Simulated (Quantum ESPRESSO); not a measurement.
Computed results, one entry a study.

**KNaSO4 (P-3m1): the O K absorption edge**

It takes space group P-3m1 (No. 164, trigonal). The conventional cell has a = 5.684 Å, b = 5.684 Å, c = 7.260 Å, α = 90.00°, β = 90.00°, γ = 120.00°. Nearest to K lie 10 O at 2.54 to 3.07 Å. Nearest to S lie 4 O at 1.46 to 1.51 Å. Na has 6 O at 2.81 Å nearest. Nearest to Na lie 6 O at 2.42 Å. Nearest to O lie 1 S at 1.46 Å and 1 K at 2.54 Å. O has 1 S at 1.51 Å and 2 Na at 2.42 to 2.81 Å and 3 K at 2.87 to 3.07 Å nearest. Farther neighbours and most contacts between anions are not listed.

```
method                                          : X-ray absorption near-edge structure, plane-wave PAW LDA, one-electron final states by a Lanczos continued fraction (and 2 further levels or steps)
program                                         : Quantum ESPRESSO 7.5
settings of one run                             : absorber element O, edge K, core hole FCH, operator dipole, 5×5×3 k-mesh, broadening Lorentzian half width 0.4 eV, core width tabulated 0.1559 eV, cutoff 62 Ry, hole distance 5.684 Å
notes                                           : The holes are only 5.7 Å apart, so the shape is probably not converged with cell size; no larger cell was run here. The structure is a computed Materials Project entry and may be a hypothetical form.
absorber and edge                               : O K, atom 7 of the ground-state input (counted from 1)
surroundings                                    : 1 S at 1.46 Å (terminal, site symmetry 3m)
highest intensity below 16 eV                   : 2.3 eV above the zero, height 3.12
photon energy of the zero, with the added terms : 528.0 eV (raw 536.9 eV; LDA puts this hole about 4 eV below PBE, itself good to a few eV)
```

The O K edge of atom 7, with 1 S at 1.46 Å (terminal, site symmetry 3m), has its highest intensity of the first 16 eV at 2.3 eV above the zero, near 530 eV in photon energy (LDA puts this hole about 4 eV below PBE, itself good to a few eV), 3.1 times the mean level of the first 20 eV (Lorentzian half width 0.4 eV). The O K spectra of the 2 sites differ in shape by up to 20 % r.m.s. after the best shift, and their zeros spread over 0.03 eV.

Measured cost of this study's runs, whether or not they are used above (LDA, KNaSO4, 14 atoms), on shared hosts:

| program | run | k-mesh | cutoff | core hole | hardware | runs | wall time |
| --- | --- | --- | --- | --- | --- | --- | --- |
| Quantum ESPRESSO's pw.x | SCF | 6×6×4 | 62 Ry | – | 4 MPI ranks of Intel Xeon 6975P-C (Granite Rapids) | 1 | 2.3 min |
| Quantum ESPRESSO's xspectra.x | absorption spectrum | 5×5×3 | 62 Ry | – | 4 MPI ranks of Intel Xeon 6975P-C (Granite Rapids) | 2 | 4.8 to 7.9 min each |
| Quantum ESPRESSO's xspectra.x | a stored spectrum broadened anew | 5×5×3 | 62 Ry | – | 1 thread of Intel Xeon 6975P-C (Granite Rapids) | 2 | 3.9 to 5.9 s each |
| Quantum ESPRESSO's pw.x | SCF | 4×4×3 | 62 Ry | – | 4 MPI ranks of Intel Xeon 6975P-C (Granite Rapids) | 1 | 52 s |
| Quantum ESPRESSO's ld1.x | pseudopotential | – | – | FCH | 1 thread of Intel Xeon 6975P-C (Granite Rapids) | 1 | 0.72 s |
| Quantum ESPRESSO's pw.x | SCF | 4×4×3 | 62 Ry | FCH | 4 MPI ranks of Intel Xeon 6975P-C (Granite Rapids) | 2 | 44 to 83 s each |
| Quantum ESPRESSO's xspectra.x | absorption spectrum | 5×5×3 | 62 Ry | FCH | 4 MPI ranks of Intel Xeon 6975P-C (Granite Rapids) | 2 | 4.4 to 7.3 min each |
| Quantum ESPRESSO's xspectra.x | a stored spectrum broadened anew | 5×5×3 | 62 Ry | FCH | 1 thread of Intel Xeon 6975P-C (Granite Rapids) | 3 | 3.7 to 5.7 s each |
| Quantum ESPRESSO's xspectra.x | absorption spectrum (altered settings) | 1×1×1 | 62 Ry | FCH | 4 MPI ranks of Intel Xeon 6975P-C (Granite Rapids) | 1 | 6.4 s |
| Quantum ESPRESSO's pw.x | SCF | 4×4×3 | 62 Ry | XCH | 4 MPI ranks of Intel Xeon 6975P-C (Granite Rapids) | 1 | 40 s |
| Quantum ESPRESSO's xspectra.x | absorption spectrum | 5×5×3 | 62 Ry | XCH | 4 MPI ranks of Intel Xeon 6975P-C (Granite Rapids) | 1 | 4.4 min |

Each time is that of one step. Some steps read the files of earlier runs, which need not all be listed here.

[Logs are printed without paths, hosts, clocks, repeated set-up lines and the standing remarks that a program may print on its own settings, such as how far it seeks lower states.]

[Hosts, paths, dates, database ids (printed as entryN), source tags and the programs' standing remarks are cut or masked in the printed files.]

[Lists of maxima count a maximum above −3 eV only where it reaches 4 % of the highest in the window and stands out from its surroundings by 2 % of it (1.5 % where it reaches 55 %); shoulders and weaker maxima are passed over, and of the rest the first, up to two pre-edge ones and the few strongest are named.]
